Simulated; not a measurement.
# How fast states decay through YCuTe2, part 2 of 2

Aim: the decay constants that govern tunnelling through YCuTe2.

PBE DFT, plane waves, PAW files (the session's first sound run).

So far, decay constant at the filling level, zone centre (Å⁻¹): step 3 (decaying states in the gap, PBE) 0.0838; step 6 (PBE norm-conserving, cutoff 1251.72 eV) 0.0838.

### Step 7. A check of the settings

This step: PBE DFT, plane waves, PAW files; complex bands by layer matching along the plane's normal; changed: output.transmission.e_range = [-0.5, 0.5], output.transmission.de = 0.035.

This run repeats an earlier one, its twin (the complex run, plane (001)), with two settings changed (output.transmission.e_range, output.transmission.de; files written aside). It is meant to test what the energy window and step decide. Where the input is shown as a difference, that is against the step before, not the twin.

input.yaml

```yaml
crystal:
  lattice:
    - [4.3582038141, 0.0, 0.0]
    - [2.1791019071, 3.7743152179, 0.0]
    - [0.0, 0.0, 6.9005690017]
  atoms:
    - { symbol: "Y", position: [0.0, 0.0, 0.990561] }
    - { symbol: Cu, position: [0.3333333333, 0.3333333333, 0.365326] }
    - { symbol: Te, position: [0.3333333333, 0.3333333333, 0.745139] }
    - { symbol: Te, position: [0.6666666667, 0.6666666667, 0.264974] }
kpoints:
  mp_grid: { grid: [6, 6, 4] }
scf:
  occupations: { method: fixed }
hamiltonian:
  xc: pbe
output:
  eigenvalues: true
  transmission:
    leads: [[0, 0]]
    kpoints: [[0.0, 0.0], [-0.5, -0.5], [0.5, 0.0]]
    e_range: [-0.5, 0.5]
    de: 0.035
```

Run with:

```bash
> dft run input.yaml --threads 2 --pin off --max-ram 4096MiB --backend cpu --events-out ev --progress --plain --runs-dir out
```

Elapsed: 4.2 min, on 2 threads of Arm Neoverse N1, shared host; peak memory 0.66 GiB; 4.8 min of CPU time.

Numbers from this step:

```yaml
free_energy: -24437.3409 eV
fermi_energy: 9.524 eV
gap_on_the_k_mesh: 0.5751 eV
level_to_which_the_leads_are_filled: 0 eV from the Fermi level
decay_constant_at_the_filling_level_zone_centre: 0.08512 Å⁻¹
decay_constant_at_the_filling_level_slowest_listed_point: 0.0851 Å⁻¹
```

K parallel (0, 0); values up to 1.5 1/Å, a degenerate pair printed once or twice; energies at which all values exceed this have no row. The Im kz of the slowest decaying states by energy, zero at the Fermi level of the second SCF:

| energy (eV) | decay 1 (Å⁻¹) | decay 2 (Å⁻¹) | decay 3 (Å⁻¹) | decay 4 (Å⁻¹) |
| --- | --- | --- | --- | --- |
| -0.774 | 0.825 | 0.828 | 1.04 | - |
| -0.739 | 0.824 | 0.826 | 1.02 | - |
| -0.669 | 0.821 | 0.822 | 0.991 | - |
| -0.634 | 0.818 | 0.820 | 0.977 | - |
| -0.564 | 0.814 | 0.817 | 0.952 | - |
| -0.529 | 0.811 | 0.816 | 0.940 | - |
| -0.494 | 0.809 | 0.814 | 0.928 | - |
| -0.424 | 0.805 | 0.810 | 0.906 | - |
| -0.389 | 0.803 | 0.808 | 0.895 | - |
| -0.319 | 0.799 | 0.804 | 0.874 | - |
| -0.284 | 0.0418 | 0.798 | 0.802 | 0.864 |
| -0.249 | 0.0285 | 0.0849 | 0.796 | 0.799 |
| -0.179 | 0.0540 | 0.132 | 0.794 | 0.794 |
| -0.144 | 0.0624 | 0.148 | 0.791 | 0.793 |
| -0.074 | 0.0753 | 0.175 | 0.785 | 0.792 |
| -0.039 | 0.0805 | 0.186 | 0.782 | 0.791 |
| -0.004 | 0.0851 | 0.196 | 0.778 | 0.787 |
| 0.066 | 0.0928 | 0.213 | 0.768 | 0.770 |
| 0.101 | 0.0961 | 0.221 | 0.758 | 0.765 |
| 0.171 | 0.101 | 0.234 | 0.739 | 0.755 |
| 0.206 | 0.104 | 0.240 | 0.729 | 0.749 |

K parallel (0, 0). The Re kz of states that move upwards by energy, zero at the Fermi level of the second SCF:

| energy (eV) | channel 1 (Å⁻¹) | channel 2 (Å⁻¹) | channel 3 (Å⁻¹) |
| --- | --- | --- | --- |
| -0.774 | -0.370 | -0.370 | -0.151 |
| -0.739 | -0.342 | -0.342 | -0.144 |
| -0.669 | -0.296 | -0.296 | -0.130 |
| -0.634 | -0.275 | -0.275 | -0.122 |
| -0.599 | -0.255 | -0.255 | -0.115 |
| -0.529 | -0.216 | -0.216 | -0.0996 |
| -0.494 | -0.196 | -0.196 | -0.0915 |
| -0.459 | -0.175 | -0.175 | -0.0829 |
| -0.389 | -0.129 | -0.129 | -0.0638 |
| -0.354 | -0.101 | -0.101 | -0.0526 |
| -0.319 | -0.0634 | -0.0634 | -0.0389 |
| -0.249 | - | - | - |
| -0.214 | - | - | - |
| -0.179 | - | - | - |
| -0.109 | - | - | - |
| -0.074 | - | - | - |
| -0.039 | - | - | - |
| -0.004 | - | - | - |
| 0.031 | - | - | - |
| 0.066 | - | - | - |
| 0.101 | - | - | - |
| 0.171 | - | - | - |
| 0.206 | - | - | - |

K parallel (-0.5, -0.5); values up to 1.5 1/Å, a degenerate pair printed once or twice; energies at which all values exceed this have no row. The Im kz of the slowest decaying states by energy, zero at the Fermi level of the second SCF:

| energy (eV) | decay 1 (Å⁻¹) | decay 2 (Å⁻¹) | decay 3 (Å⁻¹) | decay 4 (Å⁻¹) |
| --- | --- | --- | --- | --- |
| -0.774 | 0.122 | 0.301 | 0.423 | 0.689 |
| -0.739 | 0.127 | 0.308 | 0.422 | 0.678 |
| -0.704 | 0.131 | 0.315 | 0.422 | 0.668 |
| -0.669 | 0.136 | 0.321 | 0.421 | 0.657 |
| -0.634 | 0.140 | 0.327 | 0.420 | 0.647 |
| -0.564 | 0.146 | 0.338 | 0.417 | 0.627 |
| -0.529 | 0.149 | 0.343 | 0.416 | 0.617 |
| -0.494 | 0.152 | 0.347 | 0.414 | 0.607 |
| -0.459 | 0.154 | 0.351 | 0.413 | 0.598 |
| -0.424 | 0.156 | 0.356 | 0.411 | 0.588 |
| -0.389 | 0.158 | 0.359 | 0.409 | 0.578 |
| -0.354 | 0.159 | 0.363 | 0.407 | 0.569 |
| -0.319 | 0.160 | 0.366 | 0.405 | 0.559 |
| -0.249 | 0.161 | 0.373 | 0.401 | 0.540 |
| -0.214 | 0.162 | 0.376 | 0.398 | 0.530 |
| -0.179 | 0.162 | 0.378 | 0.396 | 0.520 |
| -0.144 | 0.161 | 0.381 | 0.393 | 0.510 |
| -0.109 | 0.160 | 0.383 | 0.390 | 0.500 |
| -0.074 | 0.159 | 0.385 | 0.387 | 0.489 |
| -0.039 | 0.157 | 0.384 | 0.387 | 0.478 |
| -0.004 | 0.154 | 0.381 | 0.389 | 0.467 |
| 0.066 | 0.147 | 0.374 | 0.392 | 0.443 |
| 0.101 | 0.141 | 0.370 | 0.394 | 0.430 |
| 0.136 | 0.135 | 0.366 | 0.395 | 0.417 |
| 0.171 | 0.126 | 0.362 | 0.396 | 0.403 |
| 0.206 | 0.113 | 0.357 | 0.387 | 0.397 |

K parallel (0.5, 0); values up to 1.5 1/Å, a degenerate pair printed once or twice; energies at which all values exceed this have no row. Im kz of the slowest decaying states against energy, zero at the Fermi level of the second SCF:

| energy (eV) | decay 1 (Å⁻¹) | decay 2 (Å⁻¹) | decay 3 (Å⁻¹) | decay 4 (Å⁻¹) |
| --- | --- | --- | --- | --- |
| -0.774 | 0.122 | 0.301 | 0.423 | 0.689 |
| -0.739 | 0.127 | 0.308 | 0.422 | 0.678 |
| -0.704 | 0.131 | 0.315 | 0.422 | 0.668 |
| -0.669 | 0.136 | 0.321 | 0.421 | 0.657 |
| -0.634 | 0.140 | 0.327 | 0.420 | 0.647 |
| -0.564 | 0.146 | 0.338 | 0.417 | 0.627 |
| -0.529 | 0.149 | 0.343 | 0.416 | 0.617 |
| -0.494 | 0.152 | 0.347 | 0.414 | 0.607 |
| -0.459 | 0.154 | 0.351 | 0.413 | 0.598 |
| -0.424 | 0.156 | 0.356 | 0.411 | 0.588 |
| -0.389 | 0.158 | 0.359 | 0.409 | 0.578 |
| -0.354 | 0.159 | 0.363 | 0.407 | 0.569 |
| -0.319 | 0.160 | 0.366 | 0.405 | 0.559 |
| -0.249 | 0.161 | 0.373 | 0.401 | 0.540 |
| -0.214 | 0.162 | 0.376 | 0.398 | 0.530 |
| -0.179 | 0.162 | 0.378 | 0.396 | 0.520 |
| -0.144 | 0.161 | 0.381 | 0.393 | 0.510 |
| -0.109 | 0.160 | 0.383 | 0.390 | 0.500 |
| -0.074 | 0.159 | 0.385 | 0.387 | 0.489 |
| -0.039 | 0.157 | 0.384 | 0.387 | 0.478 |
| -0.004 | 0.154 | 0.381 | 0.389 | 0.467 |
| 0.066 | 0.147 | 0.374 | 0.392 | 0.443 |
| 0.101 | 0.141 | 0.370 | 0.394 | 0.430 |
| 0.136 | 0.135 | 0.366 | 0.395 | 0.417 |
| 0.171 | 0.126 | 0.362 | 0.396 | 0.403 |
| 0.206 | 0.113 | 0.357 | 0.387 | 0.397 |

The filling level or the zero moved, so the decay constant is read at -0.00 eV here and at +0.26 eV in the twin, and the two can't be compared directly.

### Step 8. Summary of results

```yaml
band_gap: 0.575 eV
least_decay_constant_at_mid_gap_normal_to_001: 0.0838 Å⁻¹
least_decay_constant_on_a_mesh_normal_to_001: 0.0875 Å⁻¹
least_decay_constant_norm_conserving_files: 0.0838 Å⁻¹
```

In words: With PBE, the slowest decay at the wavevectors tried is κ = 0.0838 Å⁻¹, normal to (001). Through such a film the transmission near mid-gap falls as exp(−2κd), a factor of ten every 14 Å. A free electron under a barrier of half the gap would need a mass of 0.093 mₑ to decay at this rate. With norm-conserving files the gap goes from 0.575 to 0.575 eV and the decay constant, over the first 2 listed wavevectors, from 0.0838 to 0.0838 Å⁻¹. A semilocal functional narrows gaps, while spin-orbit coupling, left out here, narrows them in compounds of heavy elements, so the error in κ can go either way.

[Logs are printed without paths, hosts, clocks, repeated set-up lines and the standing remarks that a program may print on its own settings, such as how far it seeks lower states.]

[Hosts, paths, dates, database ids (printed as entryN), source tags and the programs' standing remarks are cut or masked in the printed files.]
